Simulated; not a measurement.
# InSe (R3m): given cell or relaxed cell?

How far does the choice of cell move the gap? The case is InSe (R3m).

Method: r2SCAN, HSE06 and G0W0, plane waves, PAW.

## 1. Starting point

Symmetry: R3m, No. 160, trigonal system. Conventional cell: a = 4.000 Å, b = 4.000 Å, c = 24.950 Å, α = 90.00°, β = 90.00°, γ = 120.00°. Nearest to In lie 3 Se at 2.64 Å and 1 In at 2.80 Å. In has 3 Se at 2.64 Å and 1 In at 2.80 Å nearest. Se has 3 In at 2.64 Å nearest. Nearest to Se lie 3 In at 2.64 Å. Farther neighbours and most contacts between anions are not listed.

The cell and positions come from the Crystallography Open Database and are kept as given unless a step says otherwise. The default PAW set here is soft_2. Its files were made with PBE.

## 2. r2SCAN bands at the given cell

The cheap functional maps the bands first; the places of the edges decide which points the dearer methods must see.

This step: DFT, r2SCAN, plane waves, PAW.

Input file input.yaml:

```yaml
crystal:
  lattice:
    - [2.0, 1.1547005384, 8.3166666667]
    - [-2.0, 1.1547005384, 8.3166666667]
    - [0.0, -2.3094010768, 8.3166666667]
  atoms:
    - { symbol: In, position: [0.0, 0.0, 0.0] }
    - { symbol: In, position: [0.1122, 0.1122, 0.1122] }
    - { symbol: Se, position: [0.6155, 0.6155, 0.6155] }
    - { symbol: Se, position: [0.83, 0.83, 0.83] }
kpoints:
  mp_grid: { grid: [6, 6, 6] }
  band_path:
    path:
      - [[0.0, 0.0, 0.0], [-0.5, -0.5, -0.5], [-0.5, -0.17951802, -0.82048198]]
      - [[-0.17951802, 0.17951802, -0.5], [0.0, 0.0, -0.5], [0.0, 0.0, 0.0], [0.0, 0.33975901, -0.33975901]]
      - [[-0.33975901, 0.0, -0.66024099], [-0.5, 0.0, -0.5], [0.0, 0.0, 0.0]]
    npoints: 10
hamiltonian:
  xc: r2scan
scf:
  occupations: { method: fermi_dirac, width: 0.02 }
  n_extra_bands: 5
output:
  eigenvalues: true
  forces: true
  stress: true
  write_density: true
  write_potential: true
  elf: true
  volumetric_format: npy
```

Launch:

```bash
dft run input.yaml --threads 3 --pin off --max-ram 92160MiB --backend cuda --events-out ev --progress --plain --runs-dir out --devices 1 --max-vram 13GiB
```

Numbers of over 12 decimals in the logs are rounded to 6 here.

What it wrote:

```text
basis.fft_grid_basis auto: the FFT boxes are laid along the combinations [[1, -1, 0], [0, 1, 0], [0, -1, 1]] of the cell's own vectors, 4.000, 8.631 and 4.000 Å long. The dense box has 30×64×30 points. Along the cell's own vectors, as sized, it would have 64×64×64, 4.55 times as many. Of the 6 symmetry operations that the crystal satisfies within crystal.symmetry.tolerance (time reversal apart; of a slab, those that  [...]
scf.n_extra_bands = 5 over 29 filled bands (N_el = 58.0): the run solves 34 bands
GPUs: using 1 of 1 available (devices: 1).
Engine: dft, x86_64-unknown-linux-gnu
Pseudopotentials: kind: paw
Pseudopotential: In, paw, valence charge 13, recommended cutoff 500 eV (meta_gga), In.paw
Pseudopotential: Se, paw, valence charge 16, recommended cutoff 500 eV (meta_gga), Se.paw
Functional definition: r2SCAN
  parameter k0 = 0.174
  parameter k1 = 0.065
  parameter a1 = 4.9479
  exchange = r2scan_x(k0 = k0, k1 = k1, a1 = a1)
  correlation = r2scan_c
device memory: the entry about to start is reckoned to put 2.7 GiB on a device that reports 60.1 GiB free (of which the cap on the GPU budget leaves the run 13.0 GiB)
GPU FFT provider: cuFFT
GPU libraries: cuBLAS 13.8.2, cuFFT 12.4.0, cuSOLVER 12.3.4
Crystal: 4 atoms, lattice volume = 115.239 Å³
Basis set: ecut = 500 eV, 2947 PW (Γ), FFT grids on a1−a2, a2, −a2+a3, exchange–correlation on 120×256×120 points (64 copies of the dense FFT grid, shifted against one another)
Bands: 34, of which v1, the nominal top of the filled ones, is band 29 counted from 1 (28 counted from 0)
Symmetry: 6 space group operations
Space group: R3m (ITA 160), of the structure as read, at distance tolerance 4.9e-5 Å
k-points: 32 of 216 (time reversal used)
Non-local potential: In, projectors of the file, l = 0: 2, l = 1: 2, l = 2: 2, l = 3: 2
Non-local potential: Se, projectors of the file, l = 0: 2, l = 1: 2, l = 2: 3, l = 3: 1
PAW form: soft (Blöchl's): semilocal exchange-correlation on the pseudo side does not see the compensation charge
PAW frozen core: In, regenerated for the run's functional (the file was generated under x = pbe(κ = 0.804, μ = 0.219515), c = pbe(β = 0.066725))
PAW frozen core: Se, regenerated for the run's functional (the file was generated under x = pbe(κ = 0.804, μ = 0.219515), c = pbe(β = 0.066725))
PAW one-centre angular grid: In, 590 points (default); XC on 289 of its mesh's 2783 points in the sphere
PAW one-centre angular grid: Se, 590 points (default); XC on 160 Gauss nodes
Initial density: superposition of atomic densities (neutral atoms: chi_scale 0, normalization atom), corrected by the library's trained network
Initial wavefunctions: pseudopotential atomic-orbital guess
GPU buffer pool allocated for 57600 grid points (all kernels)
[...]
SCF iter   2: F=—  HF=-22182.576352 eV  |F-HF|=—  |Δ(HF+E_count)|=   1.40e-2  Δρ=2.61e-3  dr2=5.61e-3  dr2_τ=2.10e-4  ethr=5.46e-5  ⟨swp⟩=3.2  Hψ=2295  notcnv=0
SCF iter   3: F=—  HF=-22182.576573 eV  |F-HF|=—  |Δ(HF+E_count)|=   2.21e-4  Δρ=6.45e-4  dr2=4.48e-4  dr2_τ=1.55e-5  ethr=9.66e-6  ⟨swp⟩=2.0  Hψ=1854  notcnv=0
SCF iter   4: F=—  HF=-22182.576731 eV  |F-HF|=—  |Δ(HF+E_count)|=   1.58e-4  Δρ=1.92e-4  dr2=4.63e-5  dr2_τ=1.64e-6  ethr=7.73e-7  ⟨swp⟩=2.4  Hψ=1967  notcnv=0
SCF iter   5: F=—  HF=-22182.576765 eV  |F-HF|=—  |Δ(HF+E_count)|=   3.41e-5  Δρ=5.32e-5  dr2=5.22e-6  dr2_τ=1.09e-7  ethr=7.98e-8  ⟨swp⟩=2.2  Hψ=1913  notcnv=0
SCF iter   6: F=—  HF=-22182.576767 eV  |F-HF|=—  |Δ(HF+E_count)|=   1.75e-6  Δρ=1.69e-5  dr2=6.71e-7  dr2_τ=1.33e-8  ethr=9.01e-9  ⟨swp⟩=2.0  Hψ=1312  notcnv=0
SCF iter   7: F=-22182.576767 eV  HF=-22182.576767 eV  |F-HF|=1.94e-8  |Δ(HF+E_count)|=   2.60e-7  Δρ=4.91e-6  dr2=3.70e-8  dr2_τ=2.87e-9  ethr=1.72e-10  ⟨swp⟩=11.0  Hψ=8744  notcnv=0
SCF 1 converged in 7 iterations: F = -22182.576767 eV  dr2 = 3.70e-8
[...]
device memory: the entry about to start is reckoned to put 2.3 GiB on a device that reports 50.5 GiB free (of which the cap on the GPU budget leaves the run 13.0 GiB)
NSCF: frozen V_eff on 73 k-points
SCF converged after 7 iterations
Free energy (F): -22182.576767 eV
Harris-Foulkes:  -22182.576767 eV  (|F-HF|=1.94e-8)
Internal energy: -22182.576767 eV  (E = F + TS)
E sigma→0 (E₀):  -22182.576767 eV
Fermi energy:    7.696299 eV
--- Per-component energies (eV) ---
  E_band       = -944.288149
  E_kinetic    = 723.469298
  E_local      = -7845.919894  (includes V_loc(G=0)·N_el)
  E_nonlocal   = -454.873217
  E_hartree    = 3622.618255
  E_xc         = -598.181300
  E_vxc        = -424.378505  (∫ρ·V_xc dr)
  E_paw        = -12219.653762  (= ΣΔE_a)
  E_vpaw       = -212.945644  (= ΣTr[D̂ρ^β])
  E_aug_tail   = -0.000398  (compensation charges beyond the density's cutoff)
  E_vtau       = 25.126693  (kinetic-family band-sum trace: ∫τ·v_τ [+ j·A + Jᵃ·Aᵃ] dr)
  E_ewald      = -5408.437302
  E_core_change = -1.598449  (= ΣΔE_core)
  E_smearing   = -0.000000  (= −TS)
  E_closure    = 0.000000  (closes the sum)
  Σ components = -22182.576767   (vs F -22182.576767, Δ=0.00e0)
--- Forces (eV/Å), atoms counted from 1 ---
  atom   1  In     0.00000000     0.00000000     0.08785700
  atom   2  In     0.00000000     0.00000000    -0.08420483
  atom   3  Se     0.00000000     0.00000000     0.07421249
  atom   4  Se    -0.00000000    -0.00000000    -0.07787101
  max |Σ_I F_I| component: 6.35e-6 eV/Å
--- Stress (GPa, compression-positive) ---
        1.464270       0.000000       0.000000
        0.000000       1.464270      -0.000000
        0.000000       0.000000       0.849142
  P = ⅓ Tr σ = 1.2592 GPa (12.592 kbar)
--- Band table (eV; the first three rows and the last of 32) ---
  k-point 0: bands = [... 25 lower, 5.8523, 5.8523, 5.9848, 5.9848, 9.3933, 9.8465, 11.9686, 11.9686, ... 1 higher]
  k-point 1: bands = [... 25 lower, 5.3801, 5.5220, 5.7045, 6.1544, 9.7617, 10.3717, 11.3957, 12.1916, ... 1 higher]
  k-point 2: bands = [... 25 lower, 5.0041, 5.1204, 5.1848, 5.9847, 9.0506, 9.6476, 11.3937, 11.9138, ... 1 higher]
  k-point 31: bands = [... 25 lower, 5.7809, 6.0642, 6.0642, 7.2879, 8.1047, 9.8974, 11.8717, 11.8717, ... 1 higher]
```

Elapsed: 12 s, on 1 × NVIDIA H100 80GB HBM3 (shared by 6 runs) with 3 threads of AMD EPYC 7R13 (Zen 3), shared host; peak memory 1.2 GiB; 6.1 s of CPU time.

Numbers from this step:

```yaml
pressure: 1.259 GPa
filled_bands: 29
gap: 0.8167 eV
valence_top_at: T
conduction_bottom_at: T
least_direct_gap: 0.8167 eV
```

The gap is direct, at (-0.500, -0.500, -0.500).

## 3. Relaxing cell and ions

A relaxation at this level of theory: leftover forces would pass straight into the levels.

input.yaml, the sections that differ from step 2:

```yaml
kpoints:
  mp_grid: { grid: [6, 6, 6] }
scf:
  occupations: { method: fermi_dirac, width: 0.02 }
relax:
  f_tol: 0.01
  max_steps: 60
  cell: {}
output:
  write_density: true
  write_potential: true
  elf: true
  volumetric_format: npy
# crystal, hamiltonian: as in step 2
```

What it wrote:

```text
[...]
GPUs: using 1 of 1 available (devices: 1).
[...]
GPU FFT provider: cuFFT
GPU libraries: cuBLAS 13.8.2, cuFFT 12.4.0, cuSOLVER 12.3.4
Crystal: 4 atoms, lattice volume = 115.239 Å³
Basis set: ecut = 500 eV, 2947 PW (Γ), FFT grids on a1−a2, a2, −a2+a3, exchange–correlation on 120×256×120 points (64 copies of the dense FFT grid, shifted against one another)
Bands: 35, of which v1, the nominal top of the filled ones, is band 29 counted from 1 (28 counted from 0)
Symmetry: 6 space group operations
[...]
k-points: 32 of 216 (time reversal used)
[...]
GPU buffer pool allocated for 57600 grid points (all kernels)
[...]
SCF iter   1: F=—  HF=-22182.562395 eV  |F-HF|=—  |Δ(HF+E_count)|=         —  Δρ=5.93e-3  dr2=3.17e-2  dr2_τ=1.59e-2  ethr=1.77e-3  ⟨swp⟩=7.9  Hψ=5237  notcnv=0
[...]
SCF iter   7: F=-22182.576767 eV  HF=-22182.576767 eV  |F-HF|=1.93e-8  |Δ(HF+E_count)|=   2.68e-7  Δρ=4.76e-6  dr2=3.46e-8  dr2_τ=2.85e-9  ethr=1.72e-10  ⟨swp⟩=9.5  Hψ=8822  notcnv=0
SCF 1 converged in 7 iterations: F = -22182.576767 eV  dr2 = 3.46e-8
[...]
relax step   1: F+E_penalty+E_count = -22182.57676701 eV  Δ(F+E_penalty+E_count) = +0.000e0 eV  max|allowed force component| = 8.786e-2 eV/Å  Δτ_max = 0.0000 Å  P = +1.259 GPa  Ω = 115.239 Å³  (7 SCF iters, dr2 threshold 1.00e-7 eV, accepted)
[...]
relax step   2: F+E_penalty+E_count = -22182.57673202 eV  Δ(F+E_penalty+E_count) = +3.499e-5 eV  max|allowed force component| = 2.420e-1 eV/Å  Δτ_max = 0.1954 Å  P = +0.340 GPa  Ω = 124.959 Å³  energy of the carried Pulay correction = -6.059e-4 eV  (8 SCF iters, dr2 threshold 4.00e-7 eV, accepted)
[...]
relax step   4: F+E_penalty+E_count = -22182.61097572 eV  Δ(F+E_penalty+E_count) = -1.550e-3 eV  max|allowed force component| = 1.996e-3 eV/Å  Δτ_max = 0.0024 Å  P = +0.052 GPa  Ω = 122.178 Å³  energy of the carried Pulay correction = -4.376e-4 eV  (5 SCF iters, dr2 threshold 3.05e-7 eV, accepted)
[...]
relax step   6: F+E_penalty+E_count = -22182.61136549 eV  Δ(F+E_penalty+E_count) = -4.639e-5 eV  max|allowed force component| = 4.029e-4 eV/Å  Δτ_max = 0.0069 Å  P = +0.005 GPa  Ω = 122.984 Å³  energy of the carried Pulay correction = -4.868e-4 eV  (9 SCF iters, accepted)
[...]
relax step   7: F+E_penalty+E_count = -22182.61208452 eV  Δ(F+E_penalty+E_count) = -7.190e-4 eV  max|allowed force component| = 3.894e-4 eV/Å  Δτ_max = 0.0000 Å  P = +0.012 GPa  Ω = 122.984 Å³  stress off target by 1.58e-2 GPa  SCF on the basis re-selected at this cell (its energy is not comparable with the rows above)  (7 SCF iters)
basis re-selected at this cell: Δ(F+E_penalty+E_count) = -7.190e-4 eV, ΔP = +0.008 GPa vs the last step (what re-selecting the basis moved, of the pressure what is left beyond the Pulay correction that the steps carried, after the strain that the cell walked since its last selection, with what the two solves' SCF thresholds leave and, on support functions, any second-order correction that the steps lacked; it is no measure of the basis error at this ecutwfc). The dense FFT grid was sized anew with the basis: this SCF ran on 30×72×30 points, the steps before it on 30×64×30, so part of this shift can come from that change (see relax.cell in the input reference). [rest of the remark cut]
SCF converged after 7 iterations
Free energy (F): -22182.612085 eV
[...]
Internal energy: -22182.612085 eV  (E = F + TS)
E sigma→0 (E₀):  -22182.612085 eV
Fermi energy:    6.781293 eV
[...]
--- Forces (eV/Å), atoms counted from 1 ---
  atom   1  In     0.00000000     0.00000000     0.00036877
  atom   2  In     0.00000000     0.00000000    -0.00038925
  atom   3  Se    -0.00000000    -0.00000000     0.00018114
  atom   4  Se    -0.00000000    -0.00000000    -0.00016005
  max |Σ_I F_I| component: 6.09e-7 eV/Å
--- Stress (GPa, compression-positive) ---
        0.010601       0.000000       0.000000
        0.000000       0.010601      -0.000000
        0.000000      -0.000000       0.015750
  P = ⅓ Tr σ = 0.0123 GPa (0.123 kbar)
--- Band table (eV; the first three rows and the last of 32) ---
  k-point 0: bands = [... 25 lower, 5.0744, 5.0920, 5.0920, 5.0937, 8.2004, 8.8939, 11.0271, 11.0271, ... 2 higher]
  k-point 1: bands = [... 25 lower, 4.4605, 4.7606, 4.8165, 5.4356, 8.7797, 9.4534, 10.4378, 11.2637, ... 2 higher]
  k-point 2: bands = [... 25 lower, 4.2260, 4.2652, 4.3107, 5.2413, 8.2822, 8.7486, 10.6567, 10.9843, ... 2 higher]
  k-point 31: bands = [... 25 lower, 4.9974, 5.1731, 5.1731, 6.3252, 7.2374, 8.9280, 10.9747, 10.9747, ... 2 higher]
--- Relaxed structure (6 steps of the walk, 6 accepted, 1 SCFs on fresh bases) ---
  F+E_penalty+E_count = -22182.61208452 eV   max|allowed force component| = 3.894e-4 eV/Å   (the final SCF, on the basis selected at the relaxed cell)
  cell:  # Å, volume = 122.9843 Å³
    - [2.022540, 1.167714, 8.678900]
    - [-2.022540, 1.167714, 8.678900]
    - [1.591083051894434e-17, -2.335428, 8.678900]
  atoms:
    - { symbol: In, position: [0.00235833, 0.00235833, 0.00235833] }
    - { symbol: In, position: [0.109823, 0.109823, 0.109823] }
    - { symbol: Se, position: [0.620725, 0.620725, 0.620725] }
    - { symbol: Se, position: [0.824794, 0.824794, 0.824794] }
```

Elapsed: 18 s, on 1 × NVIDIA H100 80GB HBM3 (shared by 6 runs) with 3 threads; peak memory 1.2 GiB.

Relaxation path:

```csv
step,energy less that of the first step (eV),largest force component (eV/Å),pressure (GPa),volume (Å³)
1,0.0000,0.0879,1.26,115.24
2,0.0000,0.2420,0.34,124.96
3,-0.0327,0.0698,-0.13,122.49
4,-0.0342,0.0020,0.05,122.18
5,-0.0346,0.0028,0.02,122.65
6,-0.0346,0.0004,0.00,122.98
7*,-0.0353,0.0004,0.01,122.98
```

Relaxation steps marked * repeat the geometry before them on a plane-wave basis chosen anew for their cell, so energy and pressure can jump there.

The run keeps the 6 symmetry operations that it works with, so distortions that break them were not tested.

```csv
"conventional cell, symmetrised",before,after,change
a (Å),4.000,4.045,+1.1 %
b (Å),4.000,4.045,+1.1 %
c (Å),24.950,26.037,+4.4 %
volume (Å³/atom),28.81,30.75,+6.7 %
```

The atoms that moved most (Å, as changes of fractional coordinates times the final cell):

```csv
atom,dx,dy,dz,length
Se3,0.000,0.000,0.136,0.136
Se4,0.000,0.000,-0.136,0.136
In2,0.000,0.000,-0.062,0.062
In1,0.000,0.000,0.061,0.061
```

The relaxed structure:

```xyz
4
Lattice="2.0225 1.1677 8.6789 -2.0225 1.1677 8.6789 0.0000 -2.3354 8.6789" Properties=species:S:1:pos:R:3 pbc="T T T"
In    0.0000    0.0000    0.0614
In    0.0000    0.0000    2.8594
Se    0.0000    0.0000   16.1616
Se    0.0000    0.0000   21.4749
```

## 4. r2SCAN at the relaxed cell

Input file input.yaml:

```yaml
crystal:
  lattice:
    - [2.0225402113, 1.1677141354, 8.6789002114]
    - [-2.0225402113, 1.1677141354, 8.6789002114]
    - [0.0, -2.3354282708, 8.6789002114]
  atoms:
    - { symbol: In, position: [0.0023583266, 0.0023583266, 0.0023583266] }
    - { symbol: In, position: [0.1098225416, 0.1098225416, 0.1098225416] }
    - { symbol: Se, position: [0.6207247466, 0.6207247466, 0.6207247466] }
    - { symbol: Se, position: [0.8247943852, 0.8247943852, 0.8247943852] }
kpoints:
  mp_grid: { grid: [6, 6, 6] }
  band_path:
    path:
      - [[0.0, 0.0, 0.0], [-0.5, -0.5, -0.5], [-0.5, -0.17951802, -0.82048198]]
      - [[-0.17951802, 0.17951802, -0.5], [0.0, 0.0, -0.5], [0.0, 0.0, 0.0], [0.0, 0.33975901, -0.33975901]]
      - [[-0.33975901, 0.0, -0.66024099], [-0.5, 0.0, -0.5], [0.0, 0.0, 0.0]]
    npoints: 10
hamiltonian:
  xc: r2scan
scf:
  occupations: { method: fermi_dirac, width: 0.02 }
  n_extra_bands: 5
output:
  eigenvalues: true
  forces: true
  stress: true
```

What it wrote:

```text
[...]
GPUs: using 1 of 1 available (devices: 1).
[...]
GPU FFT provider: cuFFT
GPU libraries: cuBLAS 13.8.2, cuFFT 12.4.0, cuSOLVER 12.3.4
Crystal: 4 atoms, lattice volume = 122.984 Å³
Basis set: ecut = 500 eV, 3181 PW (Γ), FFT grids on a1−a3, a2−a3, a3, exchange–correlation on 120×120×288 points (64 copies of the dense FFT grid, shifted against one another)
[...]
k-point 0: bands = [... 25 lower, 5.0745, 5.0920, 5.0920, 5.0937, 8.2004, 8.8939, 11.0271, 11.0271, ... 1 higher]
  k-point 1: bands = [... 25 lower, 4.4605, 4.7606, 4.8165, 5.4356, 8.7797, 9.4535, 10.4379, 11.2637, ... 1 higher]
  k-point 2: bands = [... 25 lower, 4.2260, 4.2653, 4.3107, 5.2414, 8.2823, 8.7487, 10.6567, 10.9844, ... 1 higher]
  k-point 31: bands = [... 25 lower, 4.9974, 5.1732, 5.1732, 6.3252, 7.2375, 8.9280, 10.9747, 10.9747, ... 1 higher]
[key lines of the parts left out:]
SCF converged after 7 iterations
Free energy (F): -22182.612085 eV
Fermi energy:    6.781314 eV
P = ⅓ Tr σ = 0.0123 GPa (0.123 kbar)
```

Run time: 8.1 s. Hardware: 1 × NVIDIA H100 80GB HBM3 (shared by 6 runs) with 3 threads; peak memory 1.1 GiB.

This step gave:

```yaml
pressure: 0.01228 GPa
gap: 0.9123 eV
valence_top_at: T
conduction_bottom_at: T
least_direct_gap: 0.9123 eV
```

The gap is direct, at (-0.500, -0.500, -0.500).

(Part 1 of 2 ends here.)

[Paths, hosts, dates, memory and timing lines, banners, echoed tables and standing remarks are left out of the program output.]

[Logs are printed without paths, hosts, clocks, repeated set-up lines and the standing remarks that a program may print on its own settings, such as how far it seeks lower states.]

[Runs of the session that timed out or met a known fault of the program may be left out.]

[Cells called generated may have been cut or substituted from an entry of the Crystallography Open Database or the Materials Project.]

[Hosts, paths, dates, database ids (printed as entryN), source tags and the programs' standing remarks are cut or masked in the printed files.]
